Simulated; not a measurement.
## SrNbO3 (Pm-3m): a soft mode frozen in

Wanted: the energy along a soft mode of SrNbO3 (Pm-3m) and the structure at the end.

Calculated with an electronic-structure code; DFT PBEsol, scalar-relativistic, plane waves, PAW; PAW set soft_1.

**1. The starting structure**

It takes space group Pm-3m (No. 221, cubic). Conventional cell: a = 4.018 Å, b = 4.018 Å, c = 4.018 Å, α = 90.00°, β = 90.00°, γ = 90.00°. Nearest to Sr lie 12 O at 2.84 Å. Nearest to Nb lie 6 O at 2.01 Å. Nearest to O lie 2 Nb at 2.01 Å and 4 Sr at 2.84 Å. Farther neighbours and most contacts between anions are not listed.

Coordinates:

```cif
data_structure
_symmetry_space_group_name_H-M 'P 1'
_symmetry_Int_Tables_number 1
_cell_length_a 4.0180
_cell_length_b 4.0180
_cell_length_c 4.0180
_cell_angle_alpha 90.000
_cell_angle_beta 90.000
_cell_angle_gamma 90.000
_cell_volume 64.87
loop_
_atom_site_label
_atom_site_type_symbol
_atom_site_fract_x
_atom_site_fract_y
_atom_site_fract_z
_atom_site_occupancy
Sr1 Sr 0.50000 0.50000 0.50000 1
Nb2 Nb 0.00000 0.00000 0.00000 1
O3 O 0.00000 0.50000 0.00000 1
O4 O 0.00000 0.00000 0.50000 1
O5 O 0.50000 0.00000 0.00000 1
```

**2. Phonons on a q mesh**

The cell comes from relaxations at this level that are not shown. Stability and thermal properties need the whole zone. Linear response on a 4×4×4 q mesh gives force constants as far as a supercell of that size would.

input.yaml reads:

```yaml
crystal:
  lattice:
    - [4.0179897552, 0.0, 0.0]
    - [0.0, 4.0179897552, 0.0]
    - [0.0, 0.0, 4.0179897552]
  atoms:
    - { symbol: Sr, position: [0.5, 0.5, 0.5] }
    - { symbol: Nb, position: [0.0, 0.0, 0.0] }
    - { symbol: O, position: [0.0, 0.5, 0.0] }
    - { symbol: O, position: [0.0, 0.0, 0.5] }
    - { symbol: O, position: [0.5, 0.0, 0.0] }
kpoints:
  mp_grid: { grid: [12, 12, 12] }
hamiltonian:
  xc: pbesol
  pseudopotentials: { kind: paw, paw: { folder: soft_1 }, xc_functional: pbe }
scf:
  occupations: { method: methfessel_paxton, width: 0.2 }
output:
  eigenvalues: true
phonons:
  method: dfpt
  qmesh: [4, 4, 4]
  temperatures: { t_max: 1000, t_step: 50 }
  qpath:
    path:
      - [[0.0, 0.0, 0.0], [0.0, 0.5, 0.0], [0.5, 0.5, 0.0], [0.0, 0.0, 0.0], [0.5, 0.5, 0.5], [0.0, 0.5, 0.0]]
      - [[0.5, 0.5, 0.5], [0.5, 0.5, 0.0]]
    npoints: 10
```

Run with:

```bash
$ dft run input.yaml --threads 4 --pin off --max-ram 10240MiB --backend cpu --events-out ev --progress --plain --runs-dir out
```

Numbers of over 12 decimals in the logs are rounded to 6 here.

Output:

```text
Engine: dft, x86_64-unknown-linux-gnu
Pseudopotentials: kind: paw
Pseudopotential: Sr, paw, valence charge 10, recommended cutoff 420 eV (normal), soft_1/Sr.paw
Pseudopotential: Nb, paw, valence charge 13, recommended cutoff 420 eV (normal), soft_1/Nb.paw
Pseudopotential: O, paw, valence charge 6, recommended cutoff 420 eV (normal), soft_1/O.paw
Functional definition: PBEsol
  exchange = pbesol_x
  correlation = pbesol_c
Crystal: 5 atoms, lattice volume = 64.867 Å³
Basis set: ecut = 420 eV, 1309 PW (Γ), exchange–correlation on 54×54×54 points (8 copies of the dense FFT grid, shifted against one another)
Bands: 26, of which v1, the nominal top of the filled ones, is band 21 counted from 1 (20 counted from 0)
Symmetry: 48 space group operations
k-points: 84 of 1728
Non-local potential: Sr, projectors of the file, l = 0: 3, l = 1: 2, l = 2: 2
Non-local potential: Nb, projectors of the file, l = 0: 3, l = 1: 2, l = 2: 2, l = 3: 1
Non-local potential: O, projectors of the file, l = 0: 2, l = 1: 2, l = 2: 1
PAW form: soft (Blöchl's): semilocal exchange-correlation on the pseudo side does not see the compensation charge
PAW frozen core: Sr, regenerated for the run's functional, and the local potential with it (the file was generated under x = pbe(κ = 0.804, μ = 0.219515), c = pbe(β = 0.066725))
PAW frozen core: Nb, regenerated for the run's functional, and the local potential with it (the file was generated under x = pbe(κ = 0.804, μ = 0.219515), c = pbe(β = 0.066725))
PAW frozen core: O, regenerated for the run's functional, and the local potential with it (the file was generated under x = pbe(κ = 0.804, μ = 0.219515), c = pbe(β = 0.066725))
PAW one-centre angular grid: Sr, 110 points (default); XC on 64 Gauss nodes
PAW one-centre angular grid: Nb, 590 points (default); XC on 64 Gauss nodes
PAW one-centre angular grid: O, 110 points (default); XC on 64 Gauss nodes
Initial density: superposition of atomic densities (chi_scale 0.1, normalization cell, long waves kept (reshape's long-wave potential 0.00 eV rms))
Initial wavefunctions: pseudopotential atomic-orbital guess
Functional: x = pbesol(κ = 0.804, μ = 0.123457), c = pbesol(β = 0.046)
SCF iter   1: F=—  HF=-9677.812092 eV  |F-HF|=—  |Δ(HF+E_count)|=         —  Δρ=5.71e-2  dr2=2.37e0  ethr=3.10e-3  ⟨swp⟩=7.2  Hψ=26855  notcnv=0
automatic band count: the SCF goes on with 31 bands, as 26 were too few: the levels above may hold too much charge
preconditioner: auto → Kerker (q_TF=auto, 2.527 Å⁻¹)  [metal: Δε(μ)=0.063 eV  Ē_g=14.857 eV  σ=0.200 eV  W_gap=0.26  n_scr=18 (ndim 8)  ℏωp=25.7 eV  f_vac=0.000  D(μ)=1.43/eV (n_scr^D=6)]
SCF iter   2: F=—  HF=-9677.450751 eV  |F-HF|=—  |Δ(HF+E_count)|=   3.61e-1  S|Δr|=    0.00e0  Δρ=3.25e-2  dr2=8.62e-1  ethr=3.10e-3  ⟨swp⟩=2.1  Hψ=3968  notcnv=0  defer=151
SCF iter   3: F=—  HF=-9677.223089 eV  |F-HF|=—  |Δ(HF+E_count)|=   2.28e-1  S|Δr|=    0.00e0  Δρ=6.21e-3  dr2=3.49e-2  ethr=2.10e-3  ⟨swp⟩=2.4  Hψ=4675  notcnv=0  defer=153
SCF iter   4: F=—  HF=-9677.217608 eV  |F-HF|=—  |Δ(HF+E_count)|=   5.48e-3  S|Δr|=    0.00e0  Δρ=1.99e-3  dr2=2.75e-3  ethr=8.51e-5  ⟨swp⟩=2.4  Hψ=4294  notcnv=0  defer=149
SCF iter   5: F=—  HF=-9677.217710 eV  |F-HF|=—  |Δ(HF+E_count)|=   1.02e-4  S|Δr|=    0.00e0  Δρ=1.70e-3  dr2=1.35e-3  ethr=6.72e-6  ⟨swp⟩=2.6  Hψ=3879  notcnv=0  defer=149
SCF iter   6: F=—  HF=-9677.217428 eV  |F-HF|=—  |Δ(HF+E_count)|=   2.82e-4  S|Δr|=    0.00e0  Δρ=2.61e-4  dr2=3.32e-5  ethr=3.29e-6  ⟨swp⟩=2.0  Hψ=3302  notcnv=0  defer=149
SCF iter   7: F=—  HF=-9677.217446 eV  |F-HF|=—  |Δ(HF+E_count)|=   1.73e-5  S|Δr|=    0.00e0  Δρ=6.94e-5  dr2=3.61e-6  ethr=8.10e-8  ⟨swp⟩=2.4  Hψ=3690  notcnv=0  defer=149
SCF iter   8: F=—  HF=-9677.217447 eV  |F-HF|=—  |Δ(HF+E_count)|=   1.82e-6  S|Δr|=    0.00e0  Δρ=1.32e-5  dr2=1.33e-7  ethr=8.81e-9  ⟨swp⟩=2.3  Hψ=3681  notcnv=0  defer=151
SCF iter   9: F=—  HF=-9677.217447 eV  |F-HF|=—  |Δ(HF+E_count)|=   9.93e-8  S|Δr|=    0.00e0  Δρ=3.41e-6  dr2=1.22e-8  ethr=3.24e-10  ⟨swp⟩=2.3  Hψ=3701  notcnv=0  defer=151
SCF iter  10: F=—  HF=-9677.217447 eV  |F-HF|=—  |Δ(HF+E_count)|=   4.36e-9  S|Δr|=    0.00e0  Δρ=9.62e-7  dr2=6.29e-10  ethr=2.98e-11  ⟨swp⟩=2.5  Hψ=3709  notcnv=0  defer=151
SCF iter  11: F=-9677.217447 eV  HF=-9677.217447 eV  |F-HF|=7.28e-12  |Δ(HF+E_count)|=  2.35e-10  S|Δr|=    0.00e0  Δρ=1.47e-7  dr2=9.70e-12  ethr=1.00e-12  ⟨swp⟩=12.6  Hψ=16268  notcnv=0
SCF 1 converged in 11 iterations: F = -9677.217447 eV  dr2 = 9.70e-12
  greatest PAW one-centre occupation: 0.998 electrons in one spin orbital (limit 2), on the Nb atom at site 1 (counted from 0), in its partial waves of l = 0
phonons: the bands overlap, so this run is a metal and interpolates without the dipole-dipole term. If the crystal is really an insulator or semiconductor, its LO-TO splitting is missing
NSCF: frozen V_eff on 84 k-points
NSCF: frozen V_eff on 343 k-points
DFPT response loops at q = (0, 0, 0) (fractional): preconditioner auto → Kerker (q_TF=auto, 2.527 Å⁻¹) (partly filled bands, converged f_vac=0.001); β = 1.00, the filter's whole step (`scf.mixing.beta` (0.50) is not read by the response loops under this deck's `scf.mixing.preconditioner`; to damp them name `kerker` or `kerker_dos`, under which they read `scf.mixing.beta`, and type it under 1.00, their step now; both keys bind the ground state too); Broyden in place of MSR1
NSCF: frozen V_eff on 1176 k-points
DFPT response loops at q = (0, 0, 0.25) (fractional): mixed as the last ones told, above
NSCF: frozen V_eff on 686 k-points
DFPT response loops at q = (0, 0, -0.5) (fractional): mixed as the last ones told, above
NSCF: frozen V_eff on 2016 k-points
DFPT response loops at q = (0, 0.25, 0.25) (fractional): mixed as the last ones told, above
NSCF: frozen V_eff on 1176 k-points
DFPT response loops at q = (0, 0.25, -0.5) (fractional): mixed as the last ones told, above
NSCF: frozen V_eff on 686 k-points
DFPT response loops at q = (0, -0.5, -0.5) (fractional): mixed as the last ones told, above
NSCF: frozen V_eff on 3456 k-points
DFPT response loops at q = (0.25, 0.25, 0.25) (fractional): mixed as the last ones told, above
NSCF: frozen V_eff on 2016 k-points
DFPT response loops at q = (0.25, 0.25, -0.5) (fractional): mixed as the last ones told, above
NSCF: frozen V_eff on 1176 k-points
DFPT response loops at q = (0.25, -0.5, -0.5) (fractional): mixed as the last ones told, above
NSCF: frozen V_eff on 686 k-points
DFPT response loops at q = (-0.5, -0.5, -0.5) (fractional): mixed as the last ones told, above
SCF converged after 11 iterations
Stability not checked: this state was not tested for a lower state beside it, because cold or Methfessel-Paxton smearing, or corrected tetrahedra, fill the levels in a way that the test cannot read (fill_not_monotonic; see scf.lower_state_search)
Free energy (F): -9677.217447 eV
Harris-Foulkes:  -9677.217447 eV  (|F-HF|=7.28e-12)
Internal energy: -9677.220363 eV  (E = F + TS)
E sigma→0 (E₀):  -9677.218176 eV
Entropy (-TS):   0.002915 eV (0.583 meV/atom)
Fermi energy:    13.704802 eV
Step filling:    the computed levels leave a gap of 0.0290 eV = 0.1 smearing widths at the electron count; against every level under it full and every level over it empty, smearing changes F+E_penalty+E_count by +0.993 meV and its σ→0 estimate by +0.264 meV
--- Per-component energies (eV) ---
  E_band       = -160.102300
  E_kinetic    = 1114.458775
  E_local      = -2393.558143  (includes V_loc(G=0)·N_el)
  E_nonlocal   = 484.896673
  E_hartree    = 777.597853
  E_xc         = -553.106488
  E_vxc        = -631.133739  (∫ρ·V_xc dr)
  E_paw        = -6135.912442  (= ΣΔE_a)
  E_vpaw       = -289.963817  (= ΣTr[D̂ρ^β])
  E_aug_tail   = 0.002275  (compensation charges beyond the density's cutoff)
  E_ewald      = -2972.027787
  E_core_change = 0.428921  (= ΣΔE_core)
  E_smearing   = 0.002915  (= −TS)
  E_closure    = -0.000000  (closes the sum)
  Σ components = -9677.217447   (vs F -9677.217447, Δ=0.00e0)
--- Band table (eV; the first three rows and the last of 84) ---
  k-point 0: bands = [... 17 lower, 9.5727, 9.5727, 9.5727, 12.3868, 12.3868, 12.3868, 15.2652, 15.2652, ... 6 higher]
  k-point 1: bands = [... 17 lower, 9.3154, 9.5383, 9.5383, 12.4051, 12.5895, 12.5895, 15.3649, 15.3810, ... 6 higher]
  k-point 2: bands = [... 17 lower, 8.7495, 9.4766, 9.4766, 12.4563, 13.1034, 13.1034, 15.6423, 15.6955, ... 6 higher]
  k-point 83: bands = [... 17 lower, 9.9677, 9.9677, 9.9677, 16.3855, 16.3855, 16.3855, 16.5752, 16.5752, ... 6 higher]
--- Phonons (Γ-DFPT): 4 representative perturbations + reference (Σ response iterations 12) ---
  ASR residual: 3.270e-4 → 0.000e0 eV/Å²; symmetrization residual: 3.423e-6 eV/Å²
  ASR residual per site (eV/Å²): 2.67e-4 3.27e-4 2.35e-4 2.35e-4 2.35e-4
  Γ frequencies (cm⁻¹): 0.00 0.00 0.00 88.68 88.68 88.68 290.53 290.53 290.53 360.02 360.02 360.02 618.14 618.14 618.14
--- Phonons (arbitrary-q DFPT): 10 irreducible q on the 4×4×4 mesh ---
  q = [0.0000, 0.0000, 0.0000] (star 1, of the zone-centre solve; hermiticity 2.95e-7, symmetrization 6.43e-14): -0.00 0.00 0.00 88.68 88.68 88.68 290.53 290.53 290.53 360.02 360.02 360.02 618.14 618.14 618.14
  q = [0.0000, 0.0000, 0.2500] (star 6, 9 solved perturbations in 4536 linear systems a pass and spin channel, the states on 588 of 1728 k-point pairs; hermiticity 4.17e-7, symmetrization 6.95e-14): 57.51 57.51 96.28 96.28 105.53 178.79 278.56 278.56 302.54 343.53 343.53 414.64 610.83 610.83 650.58
  q = [0.0000, 0.0000, -0.5000] (star 3, 9 solved perturbations in 2646 linear systems a pass and spin channel, the states on 343 of 1728 k-point pairs; hermiticity 1.95e-7, symmetrization 1.51e-10): 70.51 70.51 110.56 110.56 130.57 226.10 273.13 273.13 311.58 337.32 337.32 458.33 603.19 603.19 635.13
  q = [0.0000, 0.2500, 0.2500] (star 12, 9 solved perturbations in 7686 linear systems a pass and spin channel, the states on 1008 of 1728 k-point pairs; hermiticity 2.50e-7, symmetrization 1.72e-14): 66.66 79.09 102.29 116.96 147.82 197.56 235.06 277.80 317.34 333.47 375.08 411.92 603.39 643.37 656.25
  q = [0.0000, 0.2500, -0.5000] (star 12, 15 solved perturbations on 588 of 1728 k-point pairs; hermiticity 2.45e-7, symmetrization 1.53e-10): 69.41 81.43 106.55 133.18 137.39 200.59 248.18 279.43 304.79 358.71 370.75 442.97 595.54 639.36 678.97
  q = [0.0000, -0.5000, -0.5000] (star 3, 9 solved perturbations in 2646 linear systems a pass and spin channel, the states on 343 of 1728 k-point pairs; hermiticity 3.25e-7, symmetrization 1.58e-10): -95.32 69.59 92.08 92.08 159.85 244.17 244.17 286.28 286.28 403.70 403.70 407.05 587.85 640.41 709.85
  q = [0.2500, 0.2500, 0.2500] (star 8, 4 solved perturbations in 4536 linear systems a pass and spin channel, the states on 1728 of 1728 k-point pairs; hermiticity 1.37e-7, symmetrization 1.48e-13): 81.82 81.82 91.96 147.51 147.51 186.94 227.86 290.93 290.93 366.45 366.45 406.79 642.48 642.48 661.57
  q = [0.2500, 0.2500, -0.5000] (star 12, 9 solved perturbations in 7686 linear systems a pass and spin channel, the states on 1008 of 1728 k-point pairs; hermiticity 1.78e-7, symmetrization 1.53e-10): 81.09 84.73 97.80 134.21 135.75 158.93 238.02 291.10 306.10 372.64 375.91 430.41 645.00 652.79 702.85
  q = [0.2500, -0.5000, -0.5000] (star 6, 9 solved perturbations in 4536 linear systems a pass and spin channel, the states on 588 of 1728 k-point pairs; hermiticity 2.48e-7, symmetrization 1.56e-10): -94.50 84.93 94.78 94.78 138.01 138.01 248.81 311.95 311.95 400.86 400.86 402.01 659.27 673.40 739.05
  q = [-0.5000, -0.5000, -0.5000] (star 1, 4 solved perturbations in 931 linear systems a pass and spin channel, the states on 343 of 1728 k-point pairs; hermiticity 9.55e-9, symmetrization 1.72e-10): -92.04 -92.04 -92.04 97.48 97.48 97.48 319.82 319.82 319.82 396.89 396.89 396.89 691.65 691.65 771.79
  sum rule: each row above includes the acoustic sum rule's correction from the zone centre's row sums; it moved no ω² by more than (2.00 cm⁻¹)²
  mesh force constants: q→R imaginary residual 1.03e-18; ASR residual 3.270e-4 → 0.000e0 eV/Å²; symmetrization residual 2.487e-14 eV/Å²
  interpolated dispersion: 62 rows × 15 modes
  density of states and harmonic sums: on the 16×16×16 q-mesh, interpolated from the force constants of a 4×4×4 supercell (no non-analytic term)
  largest difference from the sums on the solved wave vectors: F 1.22e-2 eV, S 1.31e-5 and C_V 5.16e-6 eV/K
  zero-point energy: 0.285386 eV/cell   skipped modes (ω ≤ 0): 54, of them read as no rigid motion or as one in doubt: 51 (2.227e-1 modes/cell left out, lowest -95.32 cm⁻¹)   left out of the sums: 1.49e-2 of the cell's modes: C_V's classical limit lies that fraction below 3 k_B per atom; for a crystal, a wire or a layer, F and S can be off by more, and a phonons.interpolated_qmesh denser along its periods is the remedy for the sampling
```

The job ended after 15 min (4 threads of Intel Xeon 6975P-C (Granite Rapids), shared host; peak memory 5.9 GiB).

In the SCF lines HF is the Harris–Foulkes energy and dr2 the Hartree energy of the density residual, in eV; the loop may stop once dr2 is under the threshold and the program's other checks hold. Hψ counts applications of the Hamiltonian.

Numbers from this step:

| Property | Result |
| --- | --- |
| volume per atom | 12.97 Å³ |
| gap on the k-mesh | 0 eV |
| sum-rule residual before enforcement | 3.27e-4 eV/Å² |
| lowest frequency on the path | -95.32 cm⁻¹ |
| point group | m-3m |
| highest frequency on the path or at a solved wavevector | 771.8 cm⁻¹ |
| highest optical mode at the zone centre (no LO-TO term) | 618.1 cm⁻¹ |
| lowest optical zone-centre mode | 88.68 cm⁻¹ |
| lowest mode on the q mesh (acoustic modes at Γ apart) | -95.32 cm⁻¹ |

Frequencies (cm⁻¹) solved at each irreducible wavevector; negative means imaginary. Frequencies by wavevector, by row:

```tsv
q in reciprocal lattice units	star	mode 1	mode 2	mode 3	mode 4	mode 13	mode 14	mode 15
0 0 0	1	0	0	0	88.7	618.1	618.1	618.1
0 0 0.25	6	57.5	57.5	96.3	96.3	610.8	610.8	650.6
0 0 -0.5	3	70.5	70.5	110.6	110.6	603.2	603.2	635.1
0 0.25 0.25	12	66.7	79.1	102.3	117	603.4	643.4	656.2
0 0.25 -0.5	12	69.4	81.4	106.5	133.2	595.5	639.4	679
0 -0.5 -0.5	3	-95.3	69.6	92.1	92.1	587.9	640.4	709.9
0.25 0.25 0.25	8	81.8	81.8	92	147.5	642.5	642.5	661.6
0.25 0.25 -0.5	12	81.1	84.7	97.8	134.2	645	652.8	702.9
0.25 -0.5 -0.5	6	-94.5	84.9	94.8	94.8	659.3	673.4	739
-0.5 -0.5 -0.5	1	-92	-92	-92	97.5	691.6	691.6	771.8
```

Interpolated from a 4×4×4 q mesh. The phonon branches at the labelled points (cm⁻¹):

```tsv
point	branch 1	branch 2	branch 3	branch 4	branch 12	branch 13	branch 14	branch 15
Γ	0	0	0	89	360	618	618	618
halfway	58	58	96	96	415	611	611	651
X	70	70	111	111	458	603	603	635
halfway	69	81	106	133	443	596	639	679
M	-95	70	92	92	407	588	640	710
halfway	67	79	102	117	412	603	643	656
Γ	0	0	0	89	360	618	618	618
halfway	82	82	92	148	407	642	642	662
R	-92	-92	-92	98	397	692	692	772
halfway	81	85	98	134	430	645	653	703
X	70	70	111	111	458	603	603	635
jump to R	-92	-92	-92	98	397	692	692	772
halfway	-94	85	95	95	402	659	673	739
M	-95	70	92	92	407	588	640	710
```

Symmetry leaves 10 wavevectors to solve. The lowest mode among them, the acoustic zeros apart, lies at q = (0, -0.5, -0.5) and is imaginary, 95.3i cm⁻¹, so the energy falls along it.

**3. The mode frozen in, largest atomic shift 0 Å**

The mode followed lies at q = (0, -0.5, -0.5) with frequency 95.3i cm⁻¹, the softest among the wavevectors solved. At small amplitude the distorted cell has space group no. 127 by a symmetry search on the positions. The undistorted cell that holds it gives the zero of energy on the same k mesh.

System of this step: SrNbO3. The structure is cubic, space group Pm-3m (No. 221). Conventional cell: a = 4.018 Å, b = 4.018 Å, c = 4.018 Å, α = 90.00°, β = 90.00°, γ = 90.00°. Nearest to Sr lie 12 O at 2.84 Å. Nb has 6 O at 2.01 Å nearest. Nearest to O lie 2 Nb at 2.01 Å and 4 Sr at 2.84 Å. O has 2 Nb at 2.01 Å and 4 Sr at 2.84 Å nearest. Farther neighbours and most contacts between anions are not listed.

input.yaml reads:

```yaml
crystal:
  lattice:
    - [-4.0179897552, 0.0, 0.0]
    - [0.0, -4.0179897552, -4.0179897552]
    - [0.0, -4.0179897552, 4.0179897552]
  atoms:
    - { symbol: Sr, position: [0.5, 0.0, 0.5] }
    - { symbol: Sr, position: [0.5, 0.5, 0.0] }
    - { symbol: Nb, position: [0.0, 0.0, 0.0] }
    - { symbol: Nb, position: [0.0, 0.5, 0.5] }
    - { symbol: O, position: [1.0, 0.25, 0.25] }
    - { symbol: O, position: [1.0, 0.75, 0.75] }
    - { symbol: O, position: [0.0, 0.75, 0.25] }
    - { symbol: O, position: [0.0, 0.25, 0.75] }
    - { symbol: O, position: [0.5, 1.0, 0.0] }
    - { symbol: O, position: [0.5, 0.5, 0.5] }
kpoints:
  mp_grid: { grid: [10, 6, 6] }
hamiltonian:
  xc: pbesol
  pseudopotentials: { kind: paw, paw: { folder: soft_1 }, xc_functional: pbe }
scf:
  occupations: { method: methfessel_paxton, width: 0.2 }
output:
  forces: true
  stress: true
  eigenvalues: true
```

Output:

```text
[...]
Crystal: 10 atoms, lattice volume = 129.735 Å³
Basis set: ecut = 420 eV, 2569 PW (Γ), exchange–correlation on 54×80×80 points (8 copies of the dense FFT grid, shifted against one another)
Bands: 51, of which v1, the nominal top of the filled ones, is band 41 counted from 1 (40 counted from 0)
Symmetry: 32 space group operations
[...]
k-points: 60 of 360
[...]
k-point 0: bands = [... 37 lower, 9.5675, 9.5855, 9.8803, 12.3778, 12.3901, 12.3901, 15.1359, 15.1359, ... 6 higher]
  k-point 1: bands = [... 37 lower, 9.3328, 9.5110, 9.7808, 12.5795, 12.6390, 12.7474, 14.9571, 14.9838, ... 6 higher]
  k-point 2: bands = [... 37 lower, 9.0548, 9.3391, 9.5291, 13.0843, 13.2335, 13.5040, 14.4565, 14.5556, ... 6 higher]
  k-point 59: bands = [... 37 lower, 8.8772, 9.9010, 9.9010, 15.1235, 15.1235, 15.1432, 15.1432, 16.0038, ... 6 higher]
[key lines of the parts left out:]
SCF converged after 9 iterations
Free energy (F): -19354.424792 eV
Fermi energy:    13.669314 eV
P = ⅓ Tr σ = 0.0166 GPa (0.166 kbar)
```

The job ended after 3.4 s (4 threads; peak memory 0.68 GiB; 13 s of CPU time).

Numbers from this step:

```yaml
pressure: 0.01664 GPa
energy_from_the_undistorted_cell: 0 meV/atom
```

The run ends at a pressure of 0.02 GPa.

(Continued in part 2 of 3.)

[Logs are printed without paths, hosts, clocks, repeated set-up lines and the standing remarks that a program may print on its own settings, such as how far it seeks lower states.]

[Hosts, paths, dates, database ids (printed as entryN), source tags and the programs' standing remarks are cut or masked in the printed files.]
